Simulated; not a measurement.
# Nd2In: unfolded bands, part 2 of 2

Aim: the bands of Nd2In unfolded onto the small cell's zone, to see what the superstructure does to them. Spin–orbit coupling is left out of the bands unless a step names it.

DFT, LDA+U, plane-wave PAW, default files, scalar-relativistic.

So far: The starting structure; Effective bands.

In doubt: a part-filled 4f shell, where there is one, can sit in one of many states, so energies may not be the lowest and differences between runs may mislead; derivatives with an open 4f shell can jump between states, which bears on forces and vibrations.

### Step 2. Effective bands (continued)

A(k,E), total, spin up over k along the path and E. Zero: Fermi level.

Ten even steps from '0' (0.0 eV⁻¹) to '9' (10.9 eV⁻¹), each cell a mean:
```
000122222310000000000000011111
222222322234222233332111221220
332111000001232100001344322112
100000000000001321012000011011
111211100011110012310001322310
012000011100210012222123000012
100000001011001100001210000000
000010010000000000000000000000
000000000000000000000000000000
000000000000000000000000000000
000000000000000000000000000000
000000000000000000000000000000
001000000111000000011111100000
777899999887777778765556677777
444554445554444444455555566556
001000000001100011100000000000
110000000000011100000000000000
000000000000000000000000000000
000000000000000000000000000000
000000000000000000000000000000
000000000000000000000000000000
000000000000000000000000000000
```
Columns: k along the path (Å⁻¹) from 0 to 3.71; rows upwards: E (eV) from -8.70 to 0.397.

A(k,E), total, spin dn over k along the path and E. Zero: Fermi level.

Values in eV⁻¹, 12 rows by 16 columns, each cell a mean:
```
2.1 2.2 2.2 1.9 1.4 1.9 2.6 1.9 1.2 0.8 1.5 2.4 3.3 2.7 2.5 1.9
1.1 0.6 1.3 1.0 0.4 0.6 0.5 1.4 1.9 1.3 1.6 0.8 0.5 1.8 2.2 1.4
1.3 1.5 0.2 0.4 1.2 1.0 1.9 1.2 1.4 2.2 2.3 2.2 2.4 0.9 0.3 1.4
0.1 0.3 0.8 0.9 0.8 0.8 0.1 0.1 0.1 0.1 0.1 0.2 0.1 0.3 0.4 0.3
0.0 0.0 0.1 0.1 0.0 0.0 0.0 0.0 0.0 0.0 0.0 0.0 0.0 0.0 0.0 0.0
0.0 0.0 0.0 0.0 0.0 0.0 0.0 0.0 0.0 0.0 0.0 0.0 0.0 0.0 0.0 0.0
0.5 0.4 0.2 0.2 0.3 0.3 0.4 0.5 0.3 0.0 0.4 0.8 0.6 0.2 0.1 0.2
0.1 0.6 1.4 1.4 1.1 1.4 0.4 0.1 0.2 1.0 0.5 0.1 0.1 0.7 0.8 0.7
1.0 0.6 0.0 0.0 0.0 0.0 0.7 1.0 0.9 0.3 0.2 0.2 0.2 0.0 0.0 0.0
0.1 0.0 0.0 0.0 0.0 0.0 0.0 0.1 0.0 0.0 0.0 0.0 0.0 0.0 0.0 0.0
0.0 0.0 0.0 0.0 0.0 0.0 0.0 0.0 0.0 0.0 0.0 0.0 0.0 0.0 0.0 0.0
0.0 0.0 0.0 0.0 0.0 0.0 0.0 0.0 0.0 0.0 0.0 0.0 0.0 0.0 0.0 0.0
```
Columns: k along the path (Å⁻¹) from 0 to 3.71; rows upwards: E (eV) from -8.70 to 0.397.

Electronic bands along the path, in eV, zero at the Fermi level; # counts the bands kept:

```csv
point,up #21,up #22,up #23,up #24,down #7,down #8,down #9,down #10
Γ,-0.65,-0.64,-0.05,-0.05,-0.25,-0.24,-0.14,-0.14
0.40 of the way,-0.48,-0.46,-0.33,-0.03,-0.20,-0.06,0.01,0.09
M,-0.26,-0.11,0.24,0.34,-0.24,-0.15,0.14,0.37
0.60 of the way,-0.18,0.04,0.39,0.46,-0.20,0.22,0.30,0.66
K,-0.17,0.36,0.37,0.68,-0.25,-0.25,0.36,1.02
0.40 of the way,-0.25,-0.15,-0.05,0.00,-0.26,0.08,0.30,0.37
Γ,-0.65,-0.64,-0.05,-0.05,-0.25,-0.24,-0.14,-0.14
0.60 of the way,-0.25,-0.25,-0.15,-0.14,-0.88,-0.37,0.36,0.37
A,-0.19,-0.19,-0.19,-0.19,-1.01,-1.01,0.49,0.49
0.60 of the way,-0.02,-0.01,0.03,0.05,-0.46,-0.46,0.69,0.69
L,-0.12,-0.11,-0.01,0.00,-0.29,-0.29,0.53,0.53
0.60 of the way,0.05,0.07,0.23,0.26,-0.67,-0.67,0.73,0.73
H,0.18,0.19,0.29,0.30,-0.73,-0.73,0.93,0.93
0.60 of the way,-0.09,-0.08,0.01,0.03,-0.46,-0.46,0.60,0.60
A,-0.19,-0.19,-0.19,-0.19,-1.01,-1.01,0.49,0.49
jump to L,-0.12,-0.11,-0.01,0.00,-0.29,-0.29,0.53,0.53
0.40 of the way,-0.43,-0.34,0.32,0.44,-0.18,-0.11,0.03,0.34
M,-0.26,-0.11,0.24,0.34,-0.24,-0.15,0.14,0.37
jump to H,0.18,0.19,0.29,0.30,-0.73,-0.73,0.93,0.93
0.40 of the way,-0.05,0.25,0.27,0.58,-0.64,-0.64,0.52,0.96
K,-0.17,0.36,0.37,0.68,-0.25,-0.25,0.36,1.02
```

Of the projections kept (Nd s, Nd d, Nd f, In s, In p, not projected), the largest for each band there; the rest of the weight can lie on other orbitals:

```csv
point,up #21,up #22,up #23,up #24,down #7,down #8,down #9,down #10
Γ,Nd d 0.65,Nd d 0.65,Nd d 0.88,Nd d 0.88,Nd d 0.61,Nd d 0.61,Nd d 0.99,Nd d 0.99
M,Nd d 0.88,In p 0.70,Nd d 0.79,Nd d 0.81,In p 0.55,In p 0.63,In p 0.73,Nd d 0.94
K,Nd d 0.60,Nd d 0.52,Nd d 0.54,Nd f 0.91,Nd d 0.48,Nd d 0.48,Nd d 0.65,Nd d 0.65
Γ,Nd d 0.65,Nd d 0.65,Nd d 0.88,Nd d 0.88,Nd d 0.61,Nd d 0.61,Nd d 0.99,Nd d 0.99
A,Nd d 0.94,Nd d 0.94,Nd d 0.94,Nd d 0.94,Nd d 0.50,Nd d 0.50,Nd d 0.97,Nd d 0.97
L,Nd d 0.79,Nd d 0.79,Nd d 0.81,Nd d 0.81,Nd d 0.54,Nd d 0.54,Nd d 0.81,Nd d 0.81
```

Peaks of A(k,E) at the labelled points: for each region the eleven nearest the zero at most, each over 6 % of that point's highest, and the highest may be left out; weight and spread sum the levels within three half widths or 0.3 eV, so near peaks share levels. Peaks of the spectral function, the first 40 of 44 rows:

```csv
point,weight on,E (eV),A (1/eV),weight near the peak,rms spread of levels (eV)
Γ,total,-2.14,4.963,0.769,0.001
Γ,total,-1.74,6.273,0.969,0.007
Γ,total,-1.38,1.628,1.101,0.06
Γ,total,-1.2,6.398,1.101,0.06
Γ,total,-0.64,12.01,2.523,0.036
Γ,total,-0.24,9.056,2.771,0.094
Γ,total,-0.04,9.079,2.771,0.094
M,total,-1.3,4.425,0.973,0.125
M,total,-1,1.861,0.283,0.024
M,total,-0.64,5.69,1.452,0.074
M,total,-0.24,7.589,2.423,0.127
M,total,-0.12,6.857,2.717,0.158
M,total,0.16,6.39,3.102,0.172
M,total,0.24,7.6,2.385,0.087
M,total,0.36,6.341,3.278,0.192
K,total,-1.94,5.262,1.533,0.05
K,total,-1.86,6.711,1.533,0.05
K,total,-1.5,4.431,0.673,0
K,total,-0.56,3.233,0.567,0.082
K,total,-0.18,6.864,1.474,0.055
K,total,0.36,15.11,2.37,0.007
A,total,-4.72,4.52,1.28,0.079
A,total,-4.56,4.681,1.28,0.079
A,total,-2.14,7.944,1.231,0.001
A,total,-1.74,12.54,2.031,0.009
A,total,-1.38,5.894,0.899,0.037
A,total,-0.68,14,2.477,0.023
A,total,-0.14,13.21,3.229,0.067
L,total,-1.42,5.94,1.195,0.055
L,total,-1.3,3.414,2.027,0.188
L,total,-0.98,9.23,1.717,0.024
L,total,-0.52,8.855,3.483,0.141
L,total,-0.46,8.133,3.483,0.141
L,total,-0.24,7.738,3.577,0.153
L,total,-0.14,7.896,2.283,0.121
L,total,0.16,2.905,1.898,0.166
L,total,0.36,7.57,1.722,0.114
H,total,-1.96,8.863,1.467,0.024
H,total,-1.5,8.481,1.327,0
H,total,-0.86,6.059,1.647,0.149
```

The DOS has structure finer than the step of the table below, so its rows give means over 1 eV, whole bins alone (the curve runs from -21.6 to 0.175 eV). Peaks (eV: height): total -19.3: 24.1, -13.7: 200, -5.3: 52.4; Nd 4f -5.3: 50.8; Nd 5d -4.9: 3.53, -0.7: 5.63, -0.1: 8.23; In 5p -2.0: 1.60, -0.7: 2.49; In 5s -5.6: 1.35, -4.9: 4.77.

* holds the states left over by the projection beside any projected weight of its own. Table of DOS by E, zero at the Fermi level; means over each step; 7 of 9 lines; values in states/eV/cell:

```csv
E (eV),total,Nd 4f,Nd 5d,In 5p,In 5s,Nd 6s,Nd 6p*
-21,0,0,0,0,0,0,0
-20,6.21,0.00460,0.0827,0.0681,0.0104,0.0346,0
-19,10.4,0.00588,0.105,0.0827,0.0138,0.0384,0
-18,7.37,0.00313,0.0632,0.0279,0.00370,0.0211,0
-17,0,0,0,0,0,0,0
-16,0,0,0,0,0,0,0
-15,0,0,0,0,0,0,0
-14,20.0,0.00716,0.0629,7.6e-4,8.6e-5,0.0122,0.0312
-13,0,0,0,0,0,0,0
-12,0,0,0,0,0,0,0
-11,0,0,0,0,0,0,0
-10,0,0,0,0,0,0,0
-9,0,0,0,0,0,0,0
-8,0,0,0,0,0,0,0
-7,0.00104,0,0,6.4e-6,3.3e-4,6.5e-4,4.2e-6
-6,2.64,1.75,0.141,0.0222,0.392,0.308,0.0262
-5,13.4,10.2,1.01,0.0622,1.57,0.397,0.135
-4,0,0,0,0,0,0,0
-3,0.350,9.6e-4,0.128,0.106,0.00515,0.102,0.00730
-2,3.70,0.0202,1.78,1.11,0.0684,0.646,0.0727
-1,6.18,0.0975,3.86,1.68,0.0514,0.352,0.130
```

Simulated valence spectra by photon energy, shown to 13 eV, since a deeper line would dwarf them at some energies; the 100 % can be that line's tail at the edge; this run's widths, added to any smearing of the DOS itself: Gaussian 0.6 eV, Lorentzian 0.2 eV plus 0.05 an eV of depth. Intensity against binding energy, zero at the Fermi level; values in % of the maximum within 13 eV:

```csv
binding energy (eV),21.2 eV,60 eV,150 eV,1486.7 eV,8047.8 eV
-1.0,3.27,0.711,0.301,1.42,3.24
-0.5,12.0,1.44,0.585,3.51,7.41
0.0,64.1,5.46,2.00,15.6,31.9
0.5,99.7,7.71,2.32,23.9,53.7
1.0,87.9,6.66,1.77,21.3,51.1
1.5,60.0,4.80,1.36,15.3,40.3
2.0,43.2,3.81,1.31,12.2,36.8
2.5,23.3,2.79,1.41,7.79,23.9
3.0,7.84,2.22,1.78,4.32,10.6
3.5,4.25,2.77,2.81,4.42,8.43
4.0,5.85,4.76,5.53,7.50,14.3
4.5,17.5,12.7,16.2,21.1,46.5
5.0,43.3,44.9,62.4,67.2,91.6
5.5,46.9,66.5,94.8,92.6,71.1
6.0,17.0,24.3,33.4,34.4,34.5
6.5,4.97,7.54,8.95,10.7,14.6
7.0,2.29,4.19,3.85,5.77,8.59
7.5,1.37,3.28,2.18,4.36,7.12
8.0,0.935,3.07,1.41,3.94,6.88
8.5,0.688,3.19,0.999,3.97,7.15
9.0,0.532,3.56,0.751,4.31,7.76
9.5,0.426,4.21,0.592,4.95,8.72
10.0,0.350,5.21,0.487,5.97,10.1
10.5,0.294,6.78,0.417,7.56,12.1
11.0,0.251,9.34,0.374,10.2,15.1
11.5,-,13.8,0.357,14.7,20.0
12.0,-,22.9,0.377,23.7,29.0
12.5,-,44.8,0.478,45.4,49.7
```

Maxima picked by a test of local sharpness, so broad peaks and shoulders can be missing; peaks within 0.45 eV of a curve's cut are left out. Valence peaks, by row:

```csv
photon energy (eV),binding energy (eV),height (% of the maximum within 13 eV),main shell,its share (%)
21.2,5.3,51.96,Nd 4f,72.06
21.2,0.55,100,Nd 5d,90.87
60,13.7,274.1,In 4d,99.84
60,5.4,70.13,Nd 4f,96.61
60,0.45,7.744,Nd 5d,70.22
150,5.4,100,Nd 4f,99.38
1487,18.85,104.2,Nd 5p,96.83
1487,13.7,271.8,In 4d,99.03
1487,5.35,98.36,Nd 4f,90.58
1487,0.55,23.98,Nd 5d,72.07
8048,19.05,707.8,Nd 5p,99.4
8048,13.7,257.1,In 4d,93.64
8048,5.05,92.65,In 5s,69.26
8048,0.65,54.92,Nd 5d,50.99
```

Window up to 0.2 eV. Shell moments, by row:

```csv
element,shell,occupied states an atom,centre of occupied part (eV),rms width of occupied part (eV),centre up to the window's top (eV),rms width up to the window's top (eV)
Nd,6s,0.4971,-3.91,3.948,-3.842,3.949
Nd,5p,5.848,-18.98,0.6199,-18.98,0.6199
Nd,6p*,0.1197,-3.287,3.412,-3.093,3.408
Nd,5d,2.483,-1.961,3.262,-1.732,3.148
Nd,4f,3.054,-5.297,0.8781,-5.225,1.072
In,5s,1.074,-5.027,1.949,-4.982,1.999
In,5p,1.971,-2.065,3.83,-1.947,3.759
In,4d,9.969,-13.7,0.4914,-13.7,0.5276
```

Recipe: projected DOS times atomic cross section and asymmetry factor (linear light, 0° from the polarisation), occupied states only, Fermi edge at 20 K, a Lorentzian width of 0.2 eV growing by 0.05 eV per eV of binding energy, and a resolution of 0.6 eV. Curves are cut 10 eV under the photon energy, above any shell that the free atom's threshold puts out of reach, or at the lower edge of the window: 11.2 eV at 21.2 eV, 21.6 eV at 60 eV, 21.6 eV at 150 eV, 21.6 eV at 1486.7 eV and 21.6 eV at 8047.8 eV. A star in tables and legends marks shells that hold the states left over by the projection (0.1 % of the filled ones), a stand-in for orbitals that the files don't project on. Matrix elements of the solid and inelastic losses aren't modelled, nor non-dipole terms, which matter above 3 keV.

Share of each shell in the spectrum's area (%), by photon energy:

```csv
shell,21.2 eV,60 eV,150 eV,1486.7 eV,8047.8 eV
Nd 5p,0.0,6.2,6.8,34.0,77.0
Nd 5d,75.8,2.2,0.2,4.3,2.3
Nd 4f,17.1,14.0,89.8,11.6,0.8
In 5s,0.0,0.2,0.9,1.1,3.6
In 5p,6.8,0.1,0.3,0.9,1.4
In 4d,0.0,77.2,1.8,47.8,13.9
```

Cross sections used, in Mb an electron:

```csv
shell,21.2 eV,60 eV,150 eV,1486.7 eV,8047.8 eV
Nd 5p,-,0.18,0.031,0.0016,4.5e-5
Nd 5d,2.7,0.10,0.0052,5.4e-4,4.1e-6
Nd 4f,0.37,1.1,0.59,0.0014,1.4e-6
In 5s,0.0079,0.042,0.016,5.0e-4,1.9e-5
In 5p,0.37,0.018,0.0050,2.4e-4,4.9e-6
In 4d,-,3.0,0.037,0.0031,1.4e-5
```

At this lattice the functional leaves a pressure of -4.5 GPa, which narrows the bands against the functional's own equilibrium. At the Fermi level the DOS is 6.07 states/eV a cell, and on the broadened curves Nd 5d holds 75 % of the total there.

### Step 3. Results

* least gap of the main run, on its meshes and path: under 0.05 eV or none
* weight of the stored levels near the edges (6 eV each way at most) held by levels of under half a state: 24 %, in 7.7 levels a point
* strongest listed peak within 13 eV of the zero, at 1486.7 eV: 5.3 eV binding, mostly Nd 4f
* strongest listed peak within 13 eV of the zero, at 21.2 eV: 0.6 eV binding, mostly Nd 5d
* Nd 4f centre of the filled part: -5.30 eV (3.1 states an atom)

**Reading.** In Nd2In, 18 % of the unfolded weight of the stored levels near the edges (6 eV each way at most) lies in levels of weight 0.8 or more, which follow one band of the small cell, and 24 % in levels under 0.5 (counting the strongest levels, 40 or so a point); close or degenerate levels can share a band's weight without a visible splitting, and the cell has no clear gap on its mesh. At 21.2 eV the valence spectrum has its highest listed peaks within 10.8 eV at 0.6 eV (Nd 5d) and 5.3 eV (Nd 4f). At 1486.7 eV the valence spectrum has its highest listed peak within 13 eV at 5.3 eV (Nd 4f), and the deeper In 4d line at 13.7 eV is higher still (without the spin–orbit splitting that a measurement shows). The shell named is the one with most of the intensity, cross sections included, not always the one with most states there. The state is magnetic, reached from one typed start; no other magnetic start was tried. The structure comes from a computed Materials Project entry, not from a measurement. Band theory can't give the multiplets or the screened and unscreened peaks that open f shells show in photoemission, so the f part is a rough guide. Spin–orbit coupling is left out, which matters for the heavy atoms here. The small cell is a construct: the lattice that results if the sites told apart by the superstructure are taken as alike. No such crystal need exist. Point labels of the unfolded spectra are those of the small cell's ideal zone; band tables of other cells use their own zones, and a strained cell shifts the points a little. In an ordered cell, fractional weights come from the new period, which folds the small cell's bands onto each other and mixes them.

Measured cost: 6.2 min on 4 threads of Intel Xeon 6975P-C (Granite Rapids), shared host (SCF, states at listed k-points, bands and DOS, LDA+U, spin-polarised, Nd2In, 6 atoms, k-mesh 6×6×6, cutoff 420 eV, dense mesh 12×12×8).

[Logs are printed without paths, hosts, clocks, repeated set-up lines and the standing remarks that a program may print on its own settings, such as how far it seeks lower states.]

[Hosts, paths, dates, database ids (printed as entryN), source tags and the programs' standing remarks are cut or masked in the printed files.]

[Maps of the electrostatic potential energy from the program leave out the sawtooth potential of an applied field or a dipole correction, so their vacuum need not be flat; work functions include it.]
